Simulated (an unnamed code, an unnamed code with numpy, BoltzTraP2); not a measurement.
# Band extrema and thermoelectric coefficients of ZnCdSe2, part 2 of 2

Wanted: the gap, valleys, effective masses and constant-relaxation-time transport of ZnCdSe2.

unnamed code; DFT PBEsol, scalar-relativistic, plane waves, PAW.

So far, gap on the ground-state mesh (eV): step 2 (a first look on a coarse mesh) 0.541; step 3 (relaxing the structure) 0.657; step 4 (tight relaxation) 0.656; step 6 (curvature at the band edges) 0.656.

## (7) Transport from the interpolated bands

Boltzmann transport with one relaxation time: doping only moves the chemical potential, and τ drops out of the Seebeck and Hall coefficients.

This step: DFT PBEsol, scalar-relativistic, plane waves, PAW (unnamed code with numpy post-processing).

Numbers from this step:

```
hole density-of-states mass at 300 K     : 1.56 m_e, all valleys
electron density-of-states mass at 300 K : 0.0817 m_e, all valleys; rough where light
gap used                                 : 0.656 eV
```

Rigid bands, constant relaxation time; rows that the mesh does not resolve are left out; y agrees with x. Transport, by row:

```csv
T (K),"doping (cm^-3, + holes)",mu - E_VBM (eV),S x (uV/K),S z (uV/K),sigma/tau x (1/(Ω m s)),sigma/tau z (1/(Ω m s)),kappa_e/tau x (W/(m K s)),kappa_e/tau z (W/(m K s)),S² sigma/tau x (W/(m K² s)),S² sigma/tau z (W/(m K² s)),"R_H, B along z (cm³/C)",Lorenz number (1e-8 V²/K²),conductivity mass (m_e),minority/majority carriers,mean S with tau ~ 1/DOS (uV/K)
300,-3.00e20,1.617,-12.1,-11.5,3.01e19,2.93e19,2.19e14,2.15e14,4.38e9,3.88e9,-0.0209,2.43,0.284,1.10e-28,2
300,-1.00e20,1.258,-16.9,-17.8,1.47e19,1.48e19,1.07e14,1.08e14,4.18e9,4.68e9,-0.0627,2.43,0.192,3.70e-22,-1.4
300,1.00e17,0.1601,756.2,748.9,3.25e15,1.75e15,1.78e10,9.77e9,1.86e9,9.84e8,199,1.83,1.02,2.70e-8,708
300,1.00e18,0.1004,557.9,550.7,3.25e16,1.75e16,1.78e11,9.78e10,1.01e10,5.32e9,19.9,1.84,1.02,2.70e-10,509.8
300,3.00e18,0.0716,463.4,456.4,9.76e16,5.26e16,5.36e11,2.94e11,2.10e10,1.10e10,6.6,1.84,1.02,3.00e-11,415.6
300,1.00e19,0.0392,360.4,353.8,3.26e17,1.75e17,1.80e12,9.83e11,4.24e10,2.19e10,1.96,1.85,1.02,2.60e-12,313.3
300,3.00e19,0.0072,267.9,262.5,9.86e17,5.24e17,5.51e12,2.99e12,7.08e10,3.61e10,0.635,1.87,1.02,2.50e-13,222.8
300,1.00e20,-0.0362,171.7,169.4,3.34e18,1.74e18,1.94e13,1.03e13,9.83e10,4.98e10,0.174,1.94,1.01,1.40e-14,131.9
300,3.00e20,-0.0964,98,98,9.88e18,5.11e18,6.29e13,3.22e13,9.50e10,4.91e10,0.0466,2.12,1.02,4.50e-16,64.4
300,1.00e21,-0.2138,50.7,44.3,2.96e19,1.48e19,2.14e14,1.05e14,7.61e10,2.91e10,0.00883,2.4,1.14,1.40e-18,15.5
600,-3.00e20,1.61,-24.9,-21.7,2.98e19,2.91e19,4.37e14,4.19e14,1.86e10,1.37e10,-0.0211,2.43,0.286,1.40e-14,4.1
600,-1.00e20,1.25,-36.5,-36.4,1.45e19,1.46e19,2.08e14,2.08e14,1.93e10,1.93e10,-0.0633,2.38,0.194,4.60e-11,-3.4
600,-3.00e19,0.9791,-62.7,-65,6.04e18,5.98e18,8.31e13,8.20e13,2.38e10,2.53e10,-0.212,2.29,0.14,2.90e-8,-15.5
600,-1.00e18,0.6348,-266.9,-269.1,2.90e17,2.75e17,3.28e12,3.15e12,2.07e10,1.99e10,-6.4,1.89,0.0989,6.70e-4,-212.2
600,-1.00e17,0.5112,-443,-450.2,3.20e16,3.02e16,6.77e11,5.05e11,6.28e9,6.12e9,-58.7,3.29,-,0.068,-397.7
600,1.00e17,0.3725,243.3,14.2,5.67e15,3.89e15,1.94e12,1.38e12,3.35e8,789000,-79,57.5,-,0.07,-603
600,1.00e18,0.257,634.9,621.7,3.24e16,1.69e16,6.89e11,4.93e11,1.30e10,6.53e9,14.4,3.82,1.04,8.00e-4,41.8
600,3.00e18,0.2,550.3,545.2,9.64e16,5.00e16,1.19e12,6.52e11,2.92e10,1.49e10,4.99,2.08,1.04,8.90e-5,404.2
600,1.00e19,0.1369,448,443.9,3.21e17,1.66e17,3.63e12,1.86e12,6.44e10,3.28e10,1.49,1.88,1.05,7.90e-6,385.5
600,3.00e19,0.0777,354.5,350.6,9.62e17,4.98e17,1.09e13,5.52e12,1.21e11,6.12e10,0.491,1.87,1.05,8.30e-7,300
600,1.00e20,0.0072,254.3,250.8,3.19e18,1.64e18,3.69e13,1.86e13,2.07e11,1.03e11,0.14,1.92,1.05,6.40e-8,201.6
600,3.00e20,-0.0718,170.2,166.6,9.39e18,4.80e18,1.15e14,5.75e13,2.72e11,1.33e11,0.0409,2.03,1.08,4.60e-9,118.6
600,1.00e21,-0.199,100.2,96.4,2.90e19,1.43e19,3.89e14,1.99e14,2.91e11,1.33e11,0.0091,2.25,1.17,1.20e-10,52.2
900,-1.00e20,1.236,-55.1,-54.5,1.42e19,1.43e19,2.99e14,2.95e14,4.30e10,4.24e10,-0.0642,2.33,0.198,3.40e-7,-4.6
900,-3.00e19,0.9599,-93.2,-95.6,5.80e18,5.74e18,1.14e14,1.12e14,5.04e10,5.24e10,-0.215,2.18,0.146,4.00e-5,-31.1
900,-1.00e19,0.7915,-151.1,-154,2.31e18,2.24e18,4.21e13,4.12e13,5.27e10,5.32e10,-0.648,2.03,0.123,0.001,-91.1
900,-3.00e18,0.6616,-232.7,-236.8,7.71e17,7.41e17,1.53e13,1.39e13,4.18e10,4.16e10,-2.12,2.16,0.113,0.018,-175
900,-1.00e18,0.5755,-292.8,-304.7,3.08e17,2.93e17,1.14e13,8.18e12,2.64e10,2.72e10,-5.37,3.78,-,0.14,-251.6
900,-1.00e17,0.5068,-282,-329.4,1.46e17,1.34e17,1.63e13,9.65e12,1.16e10,1.45e10,-10.5,11.1,-,0.8,-322.7
900,1.00e17,0.4895,-252.7,-319.5,1.23e17,1.11e17,1.86e13,1.09e13,7.87e9,1.13e10,-11.7,15,-,0.8,-340.2
900,1.00e18,0.4244,30.9,-138.7,8.37e16,6.40e16,2.62e13,1.70e13,79900000,1.23e9,-9.65,33.4,-,0.15,-403.4
900,3.00e18,0.3501,417.1,292.4,1.12e17,6.56e16,2.05e13,1.67e13,1.96e10,5.60e9,0.344,22.1,0.894,0.023,-436.4
900,1.00e19,0.2577,484.6,464.2,3.12e17,1.62e17,1.20e13,9.14e12,7.33e10,3.48e10,1.1,4.68,1.08,0.0021,-190
900,3.00e19,0.1709,409.3,404.7,9.19e17,4.68e17,1.79e13,1.04e13,1.54e11,7.67e10,0.406,2.23,1.1,2.30e-4,199.5
900,1.00e20,0.0714,310.1,307.6,3.04e18,1.54e18,5.32e13,2.82e13,2.92e11,1.46e11,0.12,1.96,1.11,1.90e-5,235.6
900,3.00e20,-0.0307,222.4,220.6,8.96e18,4.52e18,1.59e14,8.41e13,4.43e11,2.20e11,0.0367,1.99,1.13,1.70e-6,162.3
900,1.00e21,-0.1762,139.5,140.7,2.83e19,1.41e19,5.26e14,2.83e14,5.51e11,2.79e11,0.00904,2.1,1.2,7.90e-8,87.8
```

Mean of the diagonal. Seebeck coefficient against p-type doping:

```csv
p-type doping (cm^-3),300 K (μV/K),600 K (μV/K),900 K (μV/K)
1.0e17,754,167,-275
1.0e18,556,630,-25.6
3.0e18,461,549,376
1.0e19,358,447,478
3.0e19,266,353,408
1.0e20,171,253,309
3.0e20,98,169,222
1.0e21,48.6,98.9,140
```

The density of states has structure finer than the step of the table below, so its rows give means over 0.2 eV, whole bins alone (the curve runs from -1.5 to 2.14 eV). Peaks (eV: height): -1.34: 6.30.

Density of states against energy, zero at the valence-band maximum; means over each step:

energy (eV), density of states (states/eV/cell) and a bar:
```
     -1.4       4.54 ##############################
     -1.2       4.21 ############################
     -1.0       3.29 ######################
     -0.8       2.32 ###############
     -0.6       1.64 ###########
     -0.4       1.31 #########
     -0.2       0.77 #####
      0.0       0.14 #
      0.2       0.00 
      0.4       0.00 
      0.6       0.00 
      0.8       0.01 
      1.0       0.02 
      1.2       0.03 
      1.4       0.05 
      1.6       0.08 #
      1.8       0.11 #
      2.0       0.18 #
```

The hot, lightly doped rows show conduction by both carriers. Its onset is set by the gap, which a semilocal level does not get right.

Settings: bands on 18×18×8 points, 1508 star functions (5 a point), sums on 90×90×48; no shift of the gap.

The thermal density-of-states mass of electrons, 0.082 mₑ, differs from 0.070 mₑ from the curvature and the valley count: the sum on the mesh is rough for so light a band.

## (8) BoltzTraP2

BoltzTraP2 reads the same dense bands, as an independent check.

This step: DFT PBEsol, scalar-relativistic, plane waves, PAW; rigid bands, constant relaxation time (BoltzTraP2 26.3.1).

Command:

```sh
$ btp2 -vv -n 2 interpolate -m 3 -e -0.1 -E 0.1 boltztrap.boltztrap
$ btp2 -vv -n 2 integrate interpolation.bt2 300:801:250
```

It took 6.1 s on 2 threads of AMD EPYC 7R43, shared host; peak memory 0.81 GiB; 6.3 s of CPU time.

Resolved: 1.6 or more steps of the interpolation mesh to the thermal or Fermi wavevector, and some 400 points in the thermal shell; interpolated between the rows of .condtens and .halltens to the stated doping; y agrees with x. Transport, by row:

```csv
T (K),"doping (cm^-3, + holes)",mu - E_VBM (eV),S x (uV/K),S z (uV/K),sigma/tau x (1/(Ω m s)),sigma/tau z (1/(Ω m s)),kappa_e/tau x (W/(m K s)),kappa_e/tau z (W/(m K s)),"R_H xyz, B along z (cm³/C)",resolved by the mesh
300,-1.00e21,2.123,-13.3,26,6.46e19,4.22e19,5.11e14,3.98e14,-0.00665,no
300,-3.00e20,1.624,-58.1,-55,2.78e19,3.11e19,2.00e14,1.72e14,-0.0224,no
300,-1.00e20,1.256,-17.2,-24.7,1.99e19,1.77e19,7.68e13,6.88e13,-0.0463,no
300,-3.00e19,1.001,-64,-143.7,7.21e18,4.34e18,4.15e13,3.05e13,-0.175,no
300,-1.00e19,0.8389,-74.4,-101.3,2.20e18,3.35e18,2.05e13,1.25e13,-0.76,no
300,-1.00e18,0.6908,-298.1,-315.2,2.42e17,1.71e17,3.05e11,4.66e11,-7.8,no
300,1.00e18,0.1009,590.2,546.8,2.73e16,1.77e16,1.49e11,1.01e11,15.2,yes
300,1.00e19,0.0396,392.2,350.5,2.79e17,1.76e17,1.50e12,1.01e12,1.53,yes
300,3.00e19,0.0074,298,260.1,8.74e17,5.26e17,4.55e12,3.05e12,0.514,yes
300,1.00e20,-0.0363,191.7,167.8,3.32e18,1.74e18,1.58e13,1.05e13,0.157,no
300,3.00e20,-0.0966,87.2,99.5,1.07e19,5.10e18,6.26e13,3.19e13,0.0506,no
300,1.00e21,-0.2134,50.9,39.8,2.95e19,1.46e19,2.13e14,1.01e14,0.00889,no
550,-1.00e21,2.118,-20.5,-3.7,6.63e19,4.80e19,9.01e14,6.99e14,-0.00655,yes
550,-3.00e20,1.613,-34.5,-30,2.85e19,2.87e19,4.20e14,3.84e14,-0.022,no
550,-1.00e20,1.25,-28.9,-37,1.57e19,1.44e19,1.66e14,1.82e14,-0.0584,no
550,-3.00e19,0.9852,-63.1,-94.7,6.45e18,5.27e18,7.38e13,8.18e13,-0.198,no
550,-1.00e19,0.8251,-96.1,-92,2.46e18,2.81e18,3.22e13,2.38e13,-0.662,no
550,-1.00e18,0.6486,-284.8,-311.4,2.85e17,2.42e17,1.91e12,1.67e12,-6.38,no
550,1.00e18,0.2292,640.9,624.6,3.16e16,1.69e16,3.66e11,2.28e11,14.2,yes
550,1.00e19,0.1189,445,430.8,3.17e17,1.68e17,2.97e12,1.69e12,1.43,yes
550,3.00e19,0.0643,350.1,337.6,9.59e17,5.02e17,9.02e12,5.06e12,0.476,yes
550,1.00e20,-0.0016,246.1,238.5,3.26e18,1.66e18,3.17e13,1.70e13,0.141,yes
550,3.00e20,-0.077,156.6,155.3,9.70e18,4.82e18,1.07e14,5.24e13,0.0433,no
550,1.00e21,-0.2017,92.6,86.6,2.91e19,1.41e19,3.65e14,1.87e14,0.00917,yes
800,-1.00e21,2.107,-31.5,-18.2,6.60e19,4.90e19,1.36e15,1.06e15,-0.00657,yes
800,-3.00e20,1.603,-35.4,-30.2,2.92e19,2.85e19,5.93e14,5.52e14,-0.0216,no
800,-1.00e20,1.241,-46.9,-48.5,1.45e19,1.41e19,2.61e14,2.75e14,-0.0627,no
800,-3.00e19,0.969,-84,-95.3,6.05e18,5.64e18,1.02e14,1.07e14,-0.209,no
800,-1.00e19,0.804,-136.2,-131.1,2.39e18,2.45e18,4.03e13,3.71e13,-0.648,no
800,-1.00e18,0.5947,-308.9,-326.4,2.81e17,2.60e17,5.25e12,3.86e12,-6.07,no
800,1.00e18,0.3721,339.1,165.8,4.48e16,2.77e16,1.20e13,9.05e12,-3.57,yes
800,1.00e19,0.2157,485.4,475,3.13e17,1.60e17,6.19e12,3.97e12,1.24,yes
800,3.00e19,0.138,395.8,389.6,9.35e17,4.74e17,1.42e13,7.87e12,0.423,yes
800,1.00e20,0.0483,294,289.9,3.11e18,1.56e18,4.68e13,2.49e13,0.125,yes
800,3.00e20,-0.0458,205.4,203.8,9.19e18,4.56e18,1.46e14,7.59e13,0.0387,yes
800,1.00e21,-0.1845,127,128.7,2.86e19,1.39e19,4.86e14,2.61e14,0.00921,yes
```

Where its mesh resolves the carriers it lies within 21 µV/K of the own sums, in the mean over directions.

## (9) What came out

- gap: 0.656 eV, direct
- valence-band maximum: Γ
- conduction-band minimum: Γ
- electron masses (mₑ): 0.0682, 0.0682, 0.0747
- hole masses along [100], from the top branch down (mₑ): 1.46, 0.0702
- hole masses along [001], from the top branch down (mₑ): 1.57, 1.57
- Seebeck coefficient at 300 K, p-type 1e19 cm⁻³ (x, y, z): 360, 360, 354 µV/K

In words: ZnCdSe2 has a direct gap of 0.66 eV at this level, from Γ to Γ, with conductivity masses of 0.070 mₑ (from the curvature) for electrons and 1.0 mₑ (thermal average) for holes. The conduction valley is nearly isotropic. It turns non-parabolic quickly (1.3 per eV), so the mass rises with filling. The valence top is 2-fold degenerate, so holes have several branches whose masses depend on direction. At 1e20 cm⁻³ and 300 K the power factor over τ is larger for holes, by a factor of 19; equal relaxation times are assumed, which favours heavy bands. At low doping and high temperature, carriers excited across this gap cut the Seebeck coefficient and raise the Lorenz number. BoltzTraP2 and the finer own interpolation differ by 20 µV/K in the median over 3 shared points, 20 at most. In a two-band k·p picture mₑ/m* = 1 + E_P/E_g, which gives a Kane energy of 9 eV: the mass scales with the gap, so a level that opens the gap makes the electrons heavier. Between 1e17 and 1e18 cm⁻³ the Seebeck coefficient of holes falls by 198 µV/K, the (k/e) ln 10 = 198 µV/K a decade of a non-degenerate gas. The Lorenz number goes from 1.83 there (1.86 for one parabolic band at constant τ) to 2.40 at 1e21 cm⁻³, near the degenerate limit of 2.44, in 1e-8 V²/K². Semilocal functionals usually give gaps that are too small, and light masses that are too light along with them. Spin–orbit coupling is left out, which can shift and split bands of the heavier elements.

[Launcher and loader lines and one remark on files are left out of these logs.]

[Logs are printed without paths, hosts, clocks, repeated set-up lines and the standing remarks that a program may print on its own settings, such as how far it seeks lower states.]

[Hosts, paths, dates, database ids (printed as entryN), source tags and the programs' standing remarks are cut or masked in the printed files.]
